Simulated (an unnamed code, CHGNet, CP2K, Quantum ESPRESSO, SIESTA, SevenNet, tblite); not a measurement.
# Bulk modulus of fluorite-type ScH2, an end member of the NbH2–ScH2 series (96 atoms) across programs

How stiff is fluorite-type ScH2, an end member of the NbH2–ScH2 series (96 atoms) under an even change of volume, and do other programs and learned potentials give the same pressure and slope as plane waves?

Results are calculated, not measured.

## 1. The structure

The cell holds 96 atoms (32 Sc and 64 H), with edges of 9.57, 9.57 and 9.57 Å. Recipe: fluorite-type NbH2, 2 x 2 x 2 conventional cells, 32 of 32 Nb sites given to Sc at random (x = 1.000), lattice by Vegard's rule (a = 4.783 Å); every coordinate displaced by a Gaussian of 0.02 Å. Then the atoms were relaxed with SevenNet 0 in the fixed cell.

Bonds by pair of elements; cutoffs follow the first minimum of g(r), held within bounds set by covalent radii, and pairs that aren't listed don't count as bonded:

```
pair A-B  cutoff (Å)  bonds  mean length (Å)  spread (Å)  shortest (Å)  B about A  A about B
    H-Sc        2.52    256             2.07       0.026          2.02          4          8
```

## 2. The reference input

Quantum ESPRESSO 7.5: Kohn-Sham DFT, PBE, SSSP efficiency 1.3.0 pseudopotentials, plane waves. Its input, pw.in, for the unchanged cell:

```
&control
  calculation = 'scf'
  pseudo_dir = './pseudo'
  outdir = './tmp'
  disk_io = 'none'
  tprnfor = .true.
  tstress = .true.
/
&system
  ibrav = 0
  nat = 96
  ntyp = 2
  ecutwfc = 60
  ecutrho = 480
  nosym = .true.
  occupations = 'smearing'
  smearing = 'fd'
  degauss = 0.003675
/
&electrons
  conv_thr = 4.8e-07
  electron_maxstep = 100
  mixing_beta = 0.2
  mixing_mode = 'local-TF'
  diagonalization = 'david'
/
ATOMIC_SPECIES
Sc 44.956 Sc.upf
H 1.008 H.upf
CELL_PARAMETERS angstrom
9.56640 0.00000 0.00000
0.00000 9.56640 0.00000
0.00000 0.00000 9.56640
ATOMIC_POSITIONS crystal
Sc 0.99978 0.00159 0.99810
H 0.12487 0.12536 0.12516
H 0.37448 0.37525 0.37456
Sc 0.99509 0.25267 0.24886
[... 90 atom lines left out ...]
H 0.87509 0.87543 0.62493
H 0.62482 0.62517 0.87562
K_POINTS gamma
```

```console
$ OMP_NUM_THREADS=1 mpirun -np 2 pw.x -in pw.in > output.txt
```

The job ended after 2 min (2 MPI ranks of Arm Neoverse V2, shared host; peak memory 2.2 GiB; 4 min of CPU time).

It converged with an r.m.s. force component of 0.15 eV/Å and a pressure of 0.94 GPa.

## 3. Programs and settings

Every level solves the same cells as single points. CPU time is summed over a level's finished runs, on a host shared with the other runs, so it is rough; the force column is the median over cells of the r.m.s. difference of force components from the reference.

| level | basis or training data | k-points | runs finished | CPU time | peak memory (GiB) | force difference (meV/Å) |
| --- | --- | --- | --- | --- | --- | --- |
| QE, PBE | plane waves, SSSP efficiency, 60/480 Ry | Γ | 3 of 3 | 12 min | 2.3 | reference |
| CP2K double zeta, PBE | DZVP-MOLOPT-SR, GTH-PBE potentials, 800 Ry | Γ | 3 of 3 | - | - | 6.7 |
| SIESTA DZP, PBE | DZP orbitals, shift 0.01 Ry, mesh 500 Ry | Γ | 3 of 3 | - | - | 10 |
| tblite GFN1-xTB | tight binding with its own dispersion term | Γ | 3 of 3 | - | - | 34 |
| CHGNet r2SCAN | trained on r2SCAN plane-wave data | - | 3 of 3 | - | - | 136 |
| SevenNet 0 | trained on PBE(+U) plane-wave data | - | 3 of 3 | - | - | 149 |

The reference's own r.m.s. force component runs from 93 to 190 meV/Å over these cells. SevenNet 0 relaxed the atoms, so in the cells that it relaxed its own forces are small, and its entry isn't an independent test there.

## 4. Pressure against volume

The cell is scaled evenly, and at each volume SevenNet 0 relaxes the atoms again before the single points. The unchanged volume is 9.120 Å³ an atom. Pressures in GPa:

```
                level  -3 %      0   +3 %
              QE, PBE  3.89   0.94  -1.60
CP2K double zeta, PBE  2.63  -0.41  -3.01
      SIESTA DZP, PBE  0.66  -2.26  -4.58
      tblite GFN1-xTB  1.19  -1.74  -3.99
        CHGNet r2SCAN  2.19   0.35  -1.52
           SevenNet 0  2.26   0.04  -2.03
```

Energy less that of the unchanged cell at the same level, in meV an atom:

```
                level   -3 %  +3 %
              QE, PBE   1.74  3.82
CP2K double zeta, PBE  -0.60  6.33
      SIESTA DZP, PBE  -3.87  9.16
      tblite GFN1-xTB  -2.74  7.94
        CHGNet r2SCAN   1.81  1.39
           SevenNet 0   1.83  1.59
```

## 5. Moduli

From the three volumes nearest the unchanged one: B from the slope of pressure against ln V and from the curvature of the energy, the pressure that the slope of the energy implies, and the volume change at which the printed pressure crosses zero (a dash if it doesn't within the range).

```
                level  B from pressures (GPa)  B from energies (GPa)  printed pressure (GPa)  pressure from energies (GPa)  zero pressure at (%)
              QE, PBE                    91.5                  108.6                    0.94                         -0.61                  +1.1
CP2K double zeta, PBE                    94.0                  111.7                   -0.41                         -2.03                  -0.4
      SIESTA DZP, PBE                    87.5                  103.1                   -2.26                         -3.82                  -2.3
      tblite GFN1-xTB                    86.4                  101.7                   -1.74                         -3.13                  -1.8
        CHGNet r2SCAN                    61.7                   62.4                    0.35                          0.12                  +0.6
           SevenNet 0                    71.5                   66.7                    0.04                          0.07                  +0.1
```

As a check by hand on the reference: from -3 to +3 % the pressure falls by 5.49 GPa while ln V grows by 0.0600, a ratio of 91.5 GPa.

## 6. Outcome

The plane-wave reference (PBE) gives a bulk modulus of 91.5 GPa from its pressures, at a volume where its pressure is 0.94 GPa; that pressure crosses zero at +1.1 %. Other programs at PBE: CP2K double zeta, PBE 94.0 GPa (+3 %) and SIESTA DZP, PBE 87.5 GPa (-4 %); their pressures lie -3.20 to -1.35 GPa from the reference's. Learned potentials: CHGNet r2SCAN 61.7 GPa (-33 %) and SevenNet 0 71.5 GPa (-22 %); their pressures lie -0.89 to -0.59 GPa from the reference's.

Tight binding: tblite GFN1-xTB 86.4 GPa (-6 %); its pressure lies -2.68 GPa from the reference's. The moduli are read at one volume but at unlike pressures, and a cell under tension is as a rule softer than one under compression. Moduli from the energies run from 62 to 112 GPa and part from those from pressures by as much as +19 % (CP2K double zeta, PBE); they rest on small differences of energy, and for levels other than SevenNet 0 they hold the work of leftover forces.

**Limits.** The atoms follow SevenNet 0, not each level's own minimum, so these moduli only approach relaxed ones and hang on that choice. Three points at finite strain give rough moduli, at the given volume rather than at zero pressure. Pressures at a fixed plane-wave cutoff or in a small atom-centred basis hold some basis error. The reference samples only Γ, in a cell whose shortest periodic width is 10 Å. The reference isn't exact: its cutoffs and mesh weren't converged further here. SIESTA's automatically made basis is far from complete, and its potentials were converted by us (checked for H, C, O, Si, Ge and Ca alone). The learned potentials mimic data converged in k, so the sampling error of the reference's coarse mesh counts against them here, while programs on the same mesh share it. Where levels are smeared, the DFT runs use Fermi–Dirac occupations at 580 K (0.05 eV), and energies are free energies.

[Logs are printed without paths, hosts, clocks, repeated set-up lines and the standing remarks that a program may print on its own settings, such as how far it seeks lower states.]

[Hosts, paths, dates, database ids (printed as entryN), source tags and the programs' standing remarks are cut or masked in the printed files.]
